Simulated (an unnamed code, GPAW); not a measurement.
# Polarisability and absorbance of two-dimensional MgSe (model structure)

A sheet has no bulk dielectric constant, so the results for MgSe (model structure) are given per area. The structure is a model built here, which may or may not match a known phase. The cell is first relaxed with the unnamed code.

Method: DFT, PBE, plane-wave PAW (GPAW data sets), scalar-relativistic, RPA, optical limit, in GPAW 26.7.0.

### 1. Starting point

The cell holds 4 atoms: 2 Se and 2 Mg. Cell: a = 4.398 Å, b = 4.398 Å, c = 30.203 Å, α = 90.0°, β = 90.0°, γ = 90.0°. All Zn replaced by Mg in a single layer of ZnSe. Vacuum lies along c. The height across the vacuum is the one that the program set for its solve, not the one typed.

### 2. Relaxation

Spectra hang on bond lengths, so the cell is first brought to its minimum.

This step: DFT, PBE, plane-wave PAW, default files, scalar-relativistic, relaxation (unnamed code).

The input, input.yaml:

```yaml
crystal:
  lattice:
    - [4.39795698, 0.0, 0.0]
    - [0.0, 4.39795698, 0.0]
    - [0.0, 0.0, 18.9900116]
  atoms:
    - { symbol: Se, position: [0.0, 0.0, 0.41571124] }
    - { symbol: Se, position: [0.5, 0.5, 0.58428876] }
    - { symbol: Mg, position: [0.0, 0.5, 0.5] }
    - { symbol: Mg, position: [0.5, 0.0, 0.5] }
  periodic: [true, true, false]
kpoints:
  mp_grid: { grid: [5, 5, 1] }
scf:
  occupations: { method: fermi_dirac, width: 0.05 }
hamiltonian:
  xc: pbe
output:
  forces: true
  stress: true
  write_density: true
  write_potential: true
  elf: true
  volumetric_format: npy
relax:
  f_tol: 0.02
  max_steps: 50
  cell: {}
```

Run with:

```
$ dft run input.yaml --threads 1 --pin off --max-ram 4096MiB --backend cpu --events-out ev --progress --plain --runs-dir out
```

Numbers of over 12 decimals in the logs are rounded to 6 here.

The log of the run:

```text
Warning: crystal.periodic: the lattice vector that does not repeat stood 0.000° off the slab's normal, 18.990 Å along it as the deck builds it. The run solves the slab on a vector along the normal, 30.203 Å long, with every atom where it was (on the deck's vector they left 15.79 Å outside them, and the widest stretch free of ions among them is 1.60 Å). A fractional position that the run reports is one of the run's ce [...]
crystal.periodic: the lattice vector that does not repeat stood 0.000° off the slab's normal, 18.990 Å along it as the deck builds it. The run solves the slab on a vector along the normal, 30.203 Å long, with every atom where it was (on the deck's vector they left 15.79 Å outside them, and the widest stretch free of ions among them is 1.60 Å). A fractional position that the run reports is one of the run's cell, which [...]
Engine: dft, aarch64-unknown-linux-gnu
Pseudopotentials: kind: paw
Pseudopotential: Se, paw, valence charge 16, recommended cutoff 420 eV (normal), Se.paw
Pseudopotential: Mg, paw, valence charge 10, recommended cutoff 420 eV (normal), Mg.paw
Functional definition: PBE
  parameter kappa = 0.804
  parameter beta = 0.066725
  exchange = pbe_x(kappa = kappa, mu = beta*pi^2/3)
  correlation = pbe_c(beta = beta)
Crystal: 4 atoms, lattice volume = 584.179 Å³
Basis set: ecut = 420 eV, 11493 PW (Γ), exchange–correlation on 60×60×432 points (8 copies of the dense FFT grid, shifted against one another)
Bands: 32, of which v1, the nominal top of the filled ones, is band 26 counted from 1 (25 counted from 0)
Symmetry: 16 space group operations
Space group: P4/nmm (ITA 129), of the structure as read, at distance tolerance 8.4e-5 Å
k-points: 6 of 25
Non-local potential: Se, projectors of the file, l = 0: 2, l = 1: 2, l = 2: 3, l = 3: 1
Non-local potential: Mg, projectors of the file, l = 0: 3, l = 1: 2, l = 2: 1
PAW form: soft (Blöchl's): semilocal exchange-correlation on the pseudo side does not see the compensation charge
PAW one-centre angular grid: Se, 590 points (default); XC on 64 Gauss nodes
PAW one-centre angular grid: Mg, 110 points (default); XC on 64 Gauss nodes
Initial density: superposition of atomic densities (neutral atoms: chi_scale 0, normalization atom), corrected by the library's trained network
Initial wavefunctions: pseudopotential atomic-orbital guess
Functional: x = pbe(κ = 0.804, μ = 0.219515), c = pbe(β = 0.066725)
SCF iter   1: F=—  HF=-14789.934696 eV  |F-HF|=—  |Δ(HF+E_count)|=         —  Δρ=5.05e-4  dr2=3.49e-3  ethr=1.77e-3  ⟨swp⟩=15.2  Hψ=1196  notcnv=0
preconditioner: auto → Resta (q_TF=auto, 1.823 Å⁻¹)  ε∞=1.4  [insulator: Δε(μ)=3.184 eV  Ē_g=9.229 eV  σ=0.050 eV  W_gap=1.00  n_scr=60 (ndim 8)  ℏωp=6.1 eV  f_vac=0.790  D(μ)=0.00/eV (n_scr^D=0)  ε∞_Penn≈1.4  vacuum switching on, ρ_ref=6.2e-3 e/Å³]
SCF iter   2: F=—  HF=-14789.933227 eV  |F-HF|=—  |Δ(HF+E_count)|=   1.47e-3  Δρ=2.35e-4  dr2=6.24e-4  ethr=6.72e-6  ⟨swp⟩=4.7  Hψ=445  notcnv=0  defer=11
SCF iter   3: F=—  HF=-14789.934766 eV  |F-HF|=—  |Δ(HF+E_count)|=   1.54e-3  Δρ=9.18e-5  dr2=1.56e-4  ethr=1.20e-6  ⟨swp⟩=2.8  Hψ=288  notcnv=0  defer=10
SCF iter   4: F=—  HF=-14789.934938 eV  |F-HF|=—  |Δ(HF+E_count)|=   1.73e-4  Δρ=2.72e-5  dr2=9.32e-6  ethr=3.00e-7  ⟨swp⟩=3.0  Hψ=258  notcnv=0  defer=10
SCF iter   5: F=—  HF=-14789.934985 eV  |F-HF|=—  |Δ(HF+E_count)|=   4.61e-5  Δρ=1.01e-5  dr2=5.76e-7  ethr=1.79e-8  ⟨swp⟩=3.8  Hψ=371  notcnv=0  defer=10
SCF iter   6: F=-14789.934985 eV  HF=-14789.934985 eV  |F-HF|=2.13e-7  |Δ(HF+E_count)|=   3.98e-7  Δρ=1.53e-6  dr2=2.88e-8  ethr=1.92e-10  ⟨swp⟩=13.0  Hψ=1420  notcnv=0
SCF 1 converged in 6 iterations: F = -14789.934985 eV  dr2 = 2.88e-8
  greatest PAW one-centre occupation: 1.000 electrons in one spin orbital (limit 2), on the Mg atom at site 3 (counted from 0), in its partial waves of l = 0
relax step   1: F+E_penalty+E_count = -14789.93498523 eV  Δ(F+E_penalty+E_count) = +0.000e0 eV  max|allowed force component| = 1.245e0 eV/Å  Δτ_max = 0.0000 Å  P = -0.908 N/m  Ω = 584.179 Å³  fix = [c, alpha, beta]  reactions: c +0.000 N/m  (6 SCF iters, dr2 threshold 1.00e-7 eV, accepted)
Crystal: 4 atoms, lattice volume = 585.483 Å³
Basis set: ecut = 420 eV, 11557 PW (Γ), exchange–correlation on 60×60×432 points (8 copies of the dense FFT grid, shifted against one another)
Initial density: handed on by an earlier stage of this run
Initial wavefunctions: those handed on with the density
iter 1 solved again at ethr=1.95e-4 eV; its pass at ethr=3.10e-3 eV (dr2=1.02e-1 eV) is discarded
SCF iter   1: F=—  HF=-14790.226615 eV  |F-HF|=—  |Δ(HF+E_count)|=         —  Δρ=2.76e-3  dr2=1.03e-1  ethr=1.95e-4  ⟨swp⟩=2.7  Hψ=1049  notcnv=0  defer=1
preconditioner: auto → Resta (q_TF=auto, 1.822 Å⁻¹)  ε∞=1.4  [insulator: Δε(μ)=3.492 eV  Ē_g=9.652 eV  σ=0.050 eV  W_gap=1.00  n_scr=60 (ndim 8)  ℏωp=6.1 eV  f_vac=0.800  D(μ)=0.00/eV (n_scr^D=0)  ε∞_Penn≈1.4  vacuum switching on, ρ_ref=6.8e-3 e/Å³]
SCF iter   2: F=—  HF=-14790.200369 eV  |F-HF|=—  |Δ(HF+E_count)|=   2.62e-2  Δρ=1.24e-3  dr2=8.45e-3  ethr=1.95e-4  ⟨swp⟩=3.8  Hψ=306  notcnv=0
SCF iter   3: F=—  HF=-14790.198901 eV  |F-HF|=—  |Δ(HF+E_count)|=   1.47e-3  Δρ=5.30e-4  dr2=1.56e-3  ethr=1.62e-5  ⟨swp⟩=3.0  Hψ=302  notcnv=0  defer=2
SCF iter   4: F=—  HF=-14790.198957 eV  |F-HF|=—  |Δ(HF+E_count)|=   5.53e-5  Δρ=1.18e-4  dr2=7.47e-5  ethr=3.00e-6  ⟨swp⟩=2.3  Hψ=270  notcnv=0  defer=2
SCF iter   5: F=—  HF=-14790.199011 eV  |F-HF|=—  |Δ(HF+E_count)|=   5.39e-5  Δρ=3.62e-5  dr2=6.82e-6  ethr=1.44e-7  ⟨swp⟩=3.0  Hψ=381  notcnv=0  defer=2
SCF iter   6: F=-14790.199014 eV  HF=-14790.199013 eV  |F-HF|=3.00e-7  |Δ(HF+E_count)|=   2.71e-6  Δρ=5.10e-6  dr2=1.25e-7  ethr=7.69e-10  ⟨swp⟩=11.7  Hψ=1620  notcnv=0
SCF 2 converged in 6 iterations: F = -14790.199014 eV  dr2 = 1.25e-7
relax step   2: F+E_penalty+E_count = -14790.19901369 eV  Δ(F+E_penalty+E_count) = -2.640e-1 eV  max|allowed force component| = 9.551e-2 eV/Å  Δτ_max = 0.1949 Å  P = +0.812 N/m  Ω = 585.483 Å³  energy of the carried Pulay correction = -8.014e-6 eV  fix = [c, alpha, beta]  reactions: c +0.000 N/m  (6 SCF iters, dr2 threshold 4.00e-7 eV, accepted)
Crystal: 4 atoms, lattice volume = 598.896 Å³
Basis set: ecut = 420 eV, 11813 PW (Γ), exchange–correlation on 60×60×432 points (8 copies of the dense FFT grid, shifted against one another)
iter 1 solved again at ethr=5.39e-6 eV; its pass at ethr=3.10e-3 eV (dr2=2.80e-3 eV) is discarded
SCF iter   1: F=—  HF=-14790.222306 eV  |F-HF|=—  |Δ(HF+E_count)|=         —  Δρ=5.85e-4  dr2=2.83e-3  ethr=5.39e-6  ⟨swp⟩=3.2  Hψ=1107  notcnv=0
preconditioner: auto → Resta (q_TF=auto, 1.816 Å⁻¹)  ε∞=1.4  [insulator: Δε(μ)=3.431 eV  Ē_g=9.600 eV  σ=0.050 eV  W_gap=1.00  n_scr=60 (ndim 8)  ℏωp=6.1 eV  f_vac=0.803  D(μ)=0.00/eV (n_scr^D=0)  ε∞_Penn≈1.4  vacuum switching on, ρ_ref=6.7e-3 e/Å³]
SCF iter   2: F=—  HF=-14790.221827 eV  |F-HF|=—  |Δ(HF+E_count)|=   4.79e-4  Δρ=2.81e-4  dr2=4.98e-4  ethr=5.39e-6  ⟨swp⟩=2.0  Hψ=235  notcnv=0
SCF iter   3: F=—  HF=-14790.221823 eV  |F-HF|=—  |Δ(HF+E_count)|=   3.97e-6  Δρ=9.18e-5  dr2=1.17e-4  ethr=9.57e-7  ⟨swp⟩=3.0  Hψ=303  notcnv=0
SCF iter   4: F=—  HF=-14790.221900 eV  |F-HF|=—  |Δ(HF+E_count)|=   7.73e-5  Δρ=2.45e-5  dr2=2.76e-6  ethr=2.25e-7  ⟨swp⟩=2.2  Hψ=250  notcnv=0
SCF iter   5: F=-14790.221902 eV  HF=-14790.221902 eV  |F-HF|=2.00e-7  |Δ(HF+E_count)|=   1.84e-6  Δρ=4.50e-6  dr2=1.18e-7  ethr=7.69e-10  ⟨swp⟩=14.0  Hψ=1790  notcnv=0
SCF 3 converged in 5 iterations: F = -14790.221902 eV  dr2 = 1.18e-7
relax step   3: F+E_penalty+E_count = -14790.22190180 eV  Δ(F+E_penalty+E_count) = -2.289e-2 eV  max|allowed force component| = 3.096e-2 eV/Å  Δτ_max = 0.0378 Å  P = +0.510 N/m  Ω = 598.896 Å³  energy of the carried Pulay correction = -8.944e-5 eV  fix = [c, alpha, beta]  reactions: c +0.000 N/m  (5 SCF iters, dr2 threshold 4.00e-7 eV, accepted)
[...]
relax step   4: F+E_penalty+E_count = -14790.23366752 eV  Δ(F+E_penalty+E_count) = -1.177e-2 eV  max|allowed force component| = 1.454e-2 eV/Å  Δτ_max = 0.0419 Å  P = +0.024 N/m  Ω = 617.410 Å³  energy of the carried Pulay correction = -1.989e-4 eV  fix = [c, alpha, beta]  reactions: c +0.000 N/m  (5 SCF iters, dr2 threshold 3.73e-7 eV, accepted)
Basis set: ecut = 420 eV, 12093 PW (Γ), exchange–correlation on 64×64×432 points (8 copies of the dense FFT grid, shifted against one another)
Initial wavefunctions: pseudopotential atomic-orbital guess (no wavefunctions were taken with the density)
iter 1 solved again at ethr=2.18e-6 eV; its pass at ethr=3.10e-3 eV (dr2=1.14e-3 eV) is discarded
SCF iter   1: F=—  HF=-14790.211613 eV  |F-HF|=—  |Δ(HF+E_count)|=         —  Δρ=2.63e-4  dr2=1.53e-5  ethr=2.18e-6  ⟨swp⟩=4.3  Hψ=1723  notcnv=0
preconditioner: auto → Resta (q_TF=auto, 1.806 Å⁻¹)  ε∞=1.4  [insulator: Δε(μ)=3.334 eV  Ē_g=9.547 eV  σ=0.050 eV  W_gap=1.00  n_scr=60 (ndim 8)  ℏωp=6.0 eV  f_vac=0.805  D(μ)=0.00/eV (n_scr^D=0)  ε∞_Penn≈1.4  vacuum switching on, ρ_ref=6.6e-3 e/Å³]
SCF iter   2: F=—  HF=-14790.226017 eV  |F-HF|=—  |Δ(HF+E_count)|=   1.44e-2  Δρ=1.32e-4  dr2=3.62e-6  ethr=2.93e-8  ⟨swp⟩=4.2  Hψ=342  notcnv=0
SCF iter   3: F=—  HF=-14790.231731 eV  |F-HF|=—  |Δ(HF+E_count)|=   5.71e-3  Δρ=5.84e-5  dr2=1.04e-6  ethr=6.96e-9  ⟨swp⟩=3.3  Hψ=324  notcnv=0
SCF iter   4: F=—  HF=-14790.233769 eV  |F-HF|=—  |Δ(HF+E_count)|=   2.04e-3  Δρ=8.20e-6  dr2=1.33e-7  ethr=1.99e-9  ⟨swp⟩=3.3  Hψ=313  notcnv=0
SCF iter   5: F=—  HF=-14790.233852 eV  |F-HF|=—  |Δ(HF+E_count)|=   8.24e-5  Δρ=1.18e-6  dr2=1.81e-8  ethr=2.56e-10  ⟨swp⟩=3.0  Hψ=329  notcnv=0
SCF iter   6: F=—  HF=-14790.233853 eV  |F-HF|=—  |Δ(HF+E_count)|=   1.47e-6  Δρ=2.65e-7  dr2=4.08e-10  ethr=3.48e-11  ⟨swp⟩=3.5  Hψ=350  notcnv=0
SCF iter   7: F=-14790.233853 eV  HF=-14790.233853 eV  |F-HF|=9.68e-9  |Δ(HF+E_count)|=   3.43e-7  Δρ=5.07e-8  dr2=1.87e-11  ethr=1.00e-12  ⟨swp⟩=22.2  Hψ=1475  notcnv=0
SCF 5 converged in 7 iterations: F = -14790.233853 eV  dr2 = 1.87e-11
relax step   5: F+E_penalty+E_count = -14790.23385343 eV  Δ(F+E_penalty+E_count) = -1.859e-4 eV  max|allowed force component| = 1.451e-2 eV/Å  Δτ_max = 0.0000 Å  P = +0.023 N/m  Ω = 617.410 Å³  fix = [c, alpha, beta]  reactions: c +0.000 N/m  stress off target by 2.33e-2 N/m on what of the cell is left free  SCF on the basis re-selected at this cell (its energy is not comparable with the rows above)  (7 SCF iters)
basis re-selected at this cell: Δ(F+E_penalty+E_count) = -1.859e-4 eV, ΔP = -0.000 N/m vs the last step (what re-selecting the basis moved, of the pressure what is left beyond the Pulay correction that the steps carried, after the strain that the cell walked since its last selection, with what the two solves' SCF thresholds leave and, on support functions, any second-order correction that the steps lacked; it is no measure of the basis error at this ecutwfc). The dense FFT grid was sized anew with the basis: this SCF ran on 32×32×216 points, the steps before it on 30×30×216, so part of this shift can come from that change (see relax.cell in the input reference). [rest of the remark cut]
WARN: The output density's exchange-correlation potential varies sharply where the density is thin. Do not read a vacuum level from v_tot or v_xc, or from such a field of the output density. On a cell that repeats whose density bears no net charge and no dipole along the vacuum's axis use v_es (v_loc + v_h of the components); under efield.dipole_correction with no amplitude use v_es + v_field, which holds any externa [...]
SCF converged after 7 iterations
Free energy (F): -14790.233853 eV
Harris-Foulkes:  -14790.233853 eV  (|F-HF|=9.68e-9)
Internal energy: -14790.233853 eV  (E = F + TS)
E sigma→0 (E₀):  -14790.233853 eV
Fermi energy:    -4.830766 eV
--- Per-component energies (eV) ---
  E_band       = -2103.408827
  E_kinetic    = 389.890542
  E_local      = -83593.151182  (includes V_loc(G=0)·N_el)
  E_nonlocal   = -1001.833472
  E_hartree    = 40995.585076
  E_xc         = -267.395249
  E_vxc        = -272.350173  (∫ρ·V_xc dr)
  E_paw        = -4406.884621  (= ΣΔE_a)
  E_vpaw       = 382.865994  (= ΣTr[D̂ρ^β])
  E_aug_tail   = -0.001182  (compensation charges beyond the density's cutoff)
  E_ewald      = 33093.556234
  E_smearing   = -0.000000  (= −TS)
  E_closure    = -0.000000  (closes the sum)
  Σ components = -14790.233853   (vs F -14790.233853, Δ=0.00e0)
--- Forces (eV/Å), atoms counted from 1 ---
  atom   1  Se     0.00000000     0.00000000     0.01451220
  atom   2  Se     0.00000000     0.00000000    -0.01451220
  atom   3  Mg     0.00000000     0.00000000     0.00000000
  atom   4  Mg     0.00000000     0.00000000     0.00000000
  max |Σ_I F_I| component: 0.00e0 eV/Å
--- 2D stress c σ (N/m, compression-positive) ---
        0.023292       0.000000       0.000000
        0.000000       0.023292       0.000000
        0.000000       0.000000       0.000000
  P = ½ c Tr σ = 0.0233 N/m
--- Band table (eV; the first three rows and the last of 6) ---
  k-point 0: bands = [... 22 lower, -8.0649, -6.9359, -6.8166, -6.8166, -3.1944, -2.5163, -2.4454, -0.4549 (-0.4569°), ... 2 higher]
  k-point 1: bands = [... 22 lower, -7.9257, -7.0461, -6.8917, -6.7046, -2.5406, -2.4438, -1.4540 (-1.4540°), -0.3735 (-0.3740°), ... 2 higher]
  k-point 2: bands = [... 22 lower, -7.5653, -7.1548, -6.9592, -6.6902, -2.3071, -2.0023, -0.1881 (-0.1881°), -0.1380, ... 2 higher]
  k-point 5: bands = [... 22 lower, -7.9910, -7.5287, -7.4074, -7.0185, -1.9603, -1.7422, -0.2095, -0.1604, ... 2 higher]
  ° read free of the cell's end (the report's vacuum.weakly_bound_levels)
--- Relaxed structure (4 steps of the walk, 4 accepted, 1 SCFs on fresh bases) ---
  F+E_penalty+E_count = -14790.23385343 eV   max|allowed force component| = 1.451e-2 eV/Å   (the final SCF, on the basis selected at the relaxed cell)
  cell:  # Å, volume = 617.4099 Å³
    - [4.521315, 0, 0.0]
    - [0, 4.521315, 0.0]
    - [0.0, 0.0, 30.202578]
  atoms:
    - { symbol: Se, position: [0, 0, 0.270473] }
    - { symbol: Se, position: [0.5, 0.5, 0.358282] }
    - { symbol: Mg, position: [0, 0.5, 0.314377] }
    - { symbol: Mg, position: [0.5, 0, 0.314377] }
```

Run time: 33 s. Hardware: 1 thread of Arm Neoverse V2, shared host; peak memory 0.71 GiB.

With the open boundary the program solves in a cell lengthened to 30.2 Å along the normal; volumes below are of that cell.

Relaxation path:

```csv
step,energy less that of the first step (eV),largest force component (eV/Å),volume (Å³)
1,0.0000,1.2450,584.18
2,-0.2640,0.0955,585.48
3,-0.2869,0.0310,598.90
4,-0.2987,0.0145,617.41
5*,-0.2989,0.0145,617.41
```

Relaxation steps marked * repeat the geometry before them on a plane-wave basis chosen anew for their cell, so energy and pressure can jump there.

The run keeps the 16 symmetry operations that it works with, so distortions that break them were not tested.

```csv
cell as run,before,after,change
a (Å),4.398,4.521,+2.8 %
b (Å),4.398,4.521,+2.8 %
```

The atoms that moved most (Å, along periodic axes as changes of fractional coordinates times the final cell, across vacuum about the mean position):

```csv
atom,dx,dy,dz,length
Se1,0.000,0.000,0.275,0.275
Se2,0.000,0.000,-0.275,0.275
```

The relaxed structure:

```xyz
4
Lattice="4.5213 0.0000 0.0000 0.0000 4.5213 0.0000 0.0000 0.0000 30.2026" Properties=species:S:1:pos:R:3
Se    0.0000    0.0000    8.1690
Se    2.2607    2.2607   10.8210
Mg    0.0000    2.2607    9.4950
Mg    2.2607    0.0000    9.4950
```

The relaxation ends with a largest force component of 0.015 eV/Å.

[end of part 1 of 2]

[Machine, clock and banner lines and Python warnings are left out of the logs.]

[Logs are printed without paths, hosts, clocks, repeated set-up lines and the standing remarks that a program may print on its own settings, such as how far it seeks lower states.]

[Hosts, paths, dates, database ids (printed as entryN), source tags and the programs' standing remarks are cut or masked in the printed files.]
